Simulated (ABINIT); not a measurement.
# How the form of the self-energy moves the gap of InP (F-43m), part 2 of 2

How much does the gap of InP (F-43m) depend on the approximation to the self-energy?

ABINIT 10.8.3.22 (patched build); LDA and many-body steps on it, plane waves. Known limits of the many-body steps: not at the basis limit; exchange with frozen shells missing; screening runs away on this mesh; no spin-orbit coupling; coarse k mesh.

So far. Step 6 (G0W0, von der Linden-Horsch plasmon pole): Against G0W0 in ABINIT (4×4×4 mesh, 47 bands, screening to 122.5 eV, Godby-Needs plasmon pole), the gap moves by −0.028 eV. Step 7 (G0W0, Engel-Farid plasmon pole): Against G0W0 in ABINIT (4×4×4 mesh, 47 bands, screening to 122.5 eV, Godby-Needs plasmon pole), the gap moves by −0.068 eV.

The database entry behind the starting cell differs from later determinations by our own check (0.1 to 0.3 % short, probably kX units), so it need not match the best structure at ambient conditions.

### Step 8. One-shot SEX

This step: one-shot SEX on LDA, plane waves, norm-conserving pseudopotentials.

run.abi

```
acell 3*1.0 Angstrom
rprim 
  -0.000000000000 2.930500000000 2.930500000000
  2.930500000000 -0.000000000000 2.930500000000
  2.930500000000 2.930500000000 -0.000000000000
ntypat 2
znucl 49 15
natom 2
typat 1 2
xred 
  0.000000000000 0.000000000000 0.000000000000
  0.250000000000 0.250000000000 0.250000000000
pp_dirpath "pseudos"
pseudos "In.upf, P.upf"
ecut 31
ngkpt 4 4 4
nshiftk 1
shiftk 0 0 0
kptopt 1
chksymbreak 0
istwfk *1
occopt 1
irdwfk 1
optdriver 4
nband 47
gwcalctyp 6
ecutsigx 31
symsigma 1
nkptgw 1
kptgw 
  0.0000000000 0.0000000000 0.0000000000
bdgw 
  7 13
ecuteps 4.5
irdscr 1
indata_prefix "in"
outdata_prefix "out"
tmpdata_prefix "tmp"
```

Command:

```sh
abinit run.abi > log
```

Numbers of over 12 decimals in the logs are rounded to 6 here.

The program printed:

```text
.Version 10.8.3.22 of ABINIT. v10.8.2 released Aug 2026.

 Symmetries : space group F-4 3 m (#216); Bravais cF (face-center cubic)
[... echo of the input left out ...]
== DATASET  1 ==================================================================
-   mpi_nproc: 1, omp_nthreads: -1 (-1 if OMP is not activated)

--- !DatasetInfo
iteration_state: {dtset: 1, }
dimensions: {natom: 2, nkpt: 8, mband: 47, nsppol: 1, nspinor: 1, nspden: 1, mpw: 2826, }
cutoff_energies: {ecut:  31.0, pawecutdg:  -1.0, }
[...]
11   8.264 -10.509  -6.421   3.385   1.000   0.000  -3.036   7.473  15.738
       12   8.264 -10.509  -6.421   3.385   1.000   0.000  -3.036   7.473  15.738
       13   8.264 -10.509  -6.421   3.385   1.000   0.000  -3.036   7.473  15.738

== END DATASET(S) ==============================================================
================================================================================

 -outvars: echo values of variables after computation  --------
           etotal      0.0000000000E+00
            nband          47
             nkpt           8
          spgroup         216
 [... the other variables as echoed above ...]

 Calculation completed.
```

Wall time 2.6 s (1 MPI rank of Arm Neoverse V1, shared host); peak memory 0.18 GiB.

This step gave:

| Quantity | Value |
| --- | --- |
| quasiparticle gap on the points computed | 0.4570 eV |
| starting gap on the mesh | 0.4833 eV |
| k of the valence top | 0, 0, 0 |
| k of the conduction bottom | 0, 0, 0 |
| least direct quasiparticle gap on the computed points | 0.4570 eV |

Against G0W0 in ABINIT (4×4×4 mesh, 47 bands, screening to 122.5 eV, Godby-Needs plasmon pole), the gap moves by −0.490 eV.

### Step 9. One-shot COHSEX

This step: one-shot COHSEX on LDA, plane waves, norm-conserving pseudopotentials.

Edit run.abi of step 8 so:

```diff
@@ -25,3 +25,3 @@
 nband 47
-gwcalctyp 6
+gwcalctyp 7
 ecutsigx 31
```

Command:

```sh
abinit run.abi > log
```

The program printed:

```text
.Version 10.8.3.22 of ABINIT. v10.8.2 released Aug 2026.

 Symmetries : space group F-4 3 m (#216); Bravais cF (face-center cubic)
[... echo of the input left out ...]
== DATASET  1 ==================================================================
-   mpi_nproc: 1, omp_nthreads: -1 (-1 if OMP is not activated)

--- !DatasetInfo
iteration_state: {dtset: 1, }
dimensions: {natom: 2, nkpt: 8, mband: 47, nsppol: 1, nspinor: 1, nspden: 1, mpw: 2826, }
cutoff_energies: {ecut:  31.0, pawecutdg:  -1.0, }
[...]
11   8.264 -10.509  -6.421  -5.188   1.000   0.000 -11.609  -1.099   7.165
       12   8.264 -10.509  -6.421  -5.188   1.000   0.000 -11.609  -1.099   7.165
       13   8.264 -10.509  -6.421  -5.188   1.000   0.000 -11.609  -1.099   7.165

== END DATASET(S) ==============================================================
================================================================================

 -outvars: echo values of variables after computation  --------
           etotal      0.0000000000E+00
            nband          47
             nkpt           8
          spgroup         216
 [... the other variables as echoed above ...]

 Calculation completed.
```

Elapsed: 2.7 s, on 1 MPI rank; peak memory 0.18 GiB.

This step gave:

```
quasiparticle gap on the points computed              : 1.296 eV
starting gap on the mesh                              : 0.4833 eV
k of the valence top                                  : 0, 0, 0
k of the conduction bottom                            : 0, 0, 0
least direct quasiparticle gap on the computed points : 1.296 eV
```

Against G0W0 in ABINIT (4×4×4 mesh, 47 bands, screening to 122.5 eV, Godby-Needs plasmon pole), the gap moves by +0.349 eV.

### Step 10. One-shot Hartree-Fock

This step: one-shot Hartree-Fock on LDA, plane waves, norm-conserving pseudopotentials.

Edit run.abi of step 9 so:

```diff
@@ -24,4 +24,4 @@
 optdriver 4
-nband 47
-gwcalctyp 7
+nband 13
+gwcalctyp 5
 ecutsigx 31
@@ -33,4 +33,4 @@
   7 13
-ecuteps 4.5
-irdscr 1
+ixc_sigma 40
+fftgw 31
 indata_prefix "in"
```

Command:

```sh
abinit run.abi > log
```

The program printed:

```text
.Version 10.8.3.22 of ABINIT. v10.8.2 released Aug 2026.

 Symmetries : space group F-4 3 m (#216); Bravais cF (face-center cubic)
[... echo of the input left out ...]
== DATASET  1 ==================================================================
-   mpi_nproc: 1, omp_nthreads: -1 (-1 if OMP is not activated)

--- !DatasetInfo
iteration_state: {dtset: 1, }
dimensions: {natom: 2, nkpt: 8, mband: 13, nsppol: 1, nspinor: 1, nspden: 1, mpw: 2826, }
cutoff_energies: {ecut:  31.0, pawecutdg:  -1.0, }
[...]
11   8.264 -10.509  -6.421   0.000   1.000   0.000  -6.421   4.088  12.352
       12   8.264 -10.509  -6.421   0.000   1.000   0.000  -6.421   4.088  12.352
       13   8.264 -10.509  -6.421   0.000   1.000   0.000  -6.421   4.088  12.352

== END DATASET(S) ==============================================================
================================================================================

 -outvars: echo values of variables after computation  --------
           etotal      0.0000000000E+00
            nband          13
             nkpt           8
          spgroup         216
 [... the other variables as echoed above ...]

 Calculation completed.
```

Elapsed: 2.5 s, on 1 MPI rank; peak memory 0.16 GiB.

Numbers from this step:

```
quasiparticle gap on the points computed              : 6.098 eV
starting gap on the mesh                              : 0.4833 eV
k of the valence top                                  : 0, 0, 0
k of the conduction bottom                            : 0, 0, 0
least direct quasiparticle gap on the computed points : 6.098 eV
```

Against G0W0 in ABINIT (4×4×4 mesh, 47 bands, screening to 122.5 eV, Godby-Needs plasmon pole), the gap moves by +5.151 eV.

### Step 11. The runs together

Times are wall times on 1 MPI rank of Arm Neoverse V1, shared host, good to a factor of about two. A run's time includes the screening step that it read.

```csv
run,mesh,bands,screening cutoff (eV),DFT gap (eV),gap on the mesh (eV),direct (eV),ε∞ used,time
"G0W0, Godby-Needs plasmon pole",4×4×4,47,122.5,0.483,0.947,0.947,105.04,29 s
"G0W0, Hybertsen-Louie plasmon pole",4×4×4,47,122.5,0.483,0.959,0.959,105.04,30 s
"G0W0, von der Linden-Horsch plasmon pole",4×4×4,47,122.5,0.483,0.919,0.919,105.04,27 s
"G0W0, Engel-Farid plasmon pole",4×4×4,47,122.5,0.483,0.879,0.879,105.04,27 s
one-shot SEX,4×4×4,47,122.5,0.483,0.457,0.457,105.04,26 s
one-shot COHSEX,4×4×4,47,122.5,0.483,1.296,1.296,105.04,26 s
one-shot Hartree-Fock,4×4×4,-,-,0.483,6.098,6.098,-,2.5 s
```

### Step 12. Summary of results

```
G0W0, Godby-Needs plasmon pole           : 0.947 eV
G0W0, Hybertsen-Louie plasmon pole       : 0.959 eV
G0W0, von der Linden-Horsch plasmon pole : 0.919 eV
G0W0, Engel-Farid plasmon pole           : 0.879 eV
one-shot SEX                             : 0.457 eV
one-shot COHSEX                          : 1.296 eV
one-shot Hartree-Fock                    : 6.098 eV
known limits                             : not at the basis limit; exchange with frozen shells missing; screening runs away on this mesh; no spin-orbit coupling; coarse k mesh
```

G0W0, Hybertsen-Louie plasmon pole: +0.012 eV against G0W0, Godby-Needs plasmon pole. G0W0, von der Linden-Horsch plasmon pole: −0.028 eV against G0W0, Godby-Needs plasmon pole. G0W0, Engel-Farid plasmon pole: −0.068 eV against G0W0, Godby-Needs plasmon pole. One-shot SEX: −0.490 eV against G0W0, Godby-Needs plasmon pole. One-shot COHSEX: +0.349 eV against G0W0, Godby-Needs plasmon pole. One-shot Hartree-Fock: +5.151 eV against G0W0, Godby-Needs plasmon pole. Bare exchange alone opens the gap to 6.10 eV; against G0W0, correlation takes back 5.15 eV. Static COHSEX lies above G0W0: it lacks the factor Z and overstates the Coulomb hole of the filled states. Bands and cutoff are finite, so the gap is not at the basis limit. The miss can reach some tenths of an eV and take either sign; the mesh is an error of its own. In the G0W0 runs levels were corrected at 1 k point alone, so a gap called «on the mesh» is the least over those, and an edge elsewhere would be missed. The 4×4×4 mesh is coarse for this cell, which bears on the long-range parts of exchange and screening. The norm-conserving file of at least one element keeps a d shell over frozen s and p shells of the same row. Exchange with those shells is missing from the self-energy, an error of 0.3 to 0.9 eV in cases checked, whose sign depends on which edge lies on those atoms. For the LDA start: On this mesh the RPA ε∞ passes 90, more than nearly any semiconductor shows; a coarse mesh does this where one point with a narrow direct gap carries much weight. The screening is then too strong, and the G0W0 gap should not be taken as the material's. The many-body steps are scalar-relativistic: spin-orbit coupling is not in them.

[Paths, hosts, dates, memory and timing lines, banners, echoed tables and standing remarks are left out of the program output.]

[Logs are printed without paths, hosts, clocks, repeated set-up lines and the standing remarks that a program may print on its own settings, such as how far it seeks lower states.]

[Runs of the session that timed out or met a known fault of the program may be left out.]

[Hosts, paths, dates, database ids (printed as entryN), source tags and the programs' standing remarks are cut or masked in the printed files.]

[G0W0 gaps are taken among the corrected bands and points alone; a level outside them can change the order at an edge.]

[Where the unnamed code stands beside ABINIT at settings called matched, ABINIT's density can come from a denser mesh and the files from another edition; pairs whose starting gaps differed by over 0.03 eV were left out, so agreement reads better than it is.]
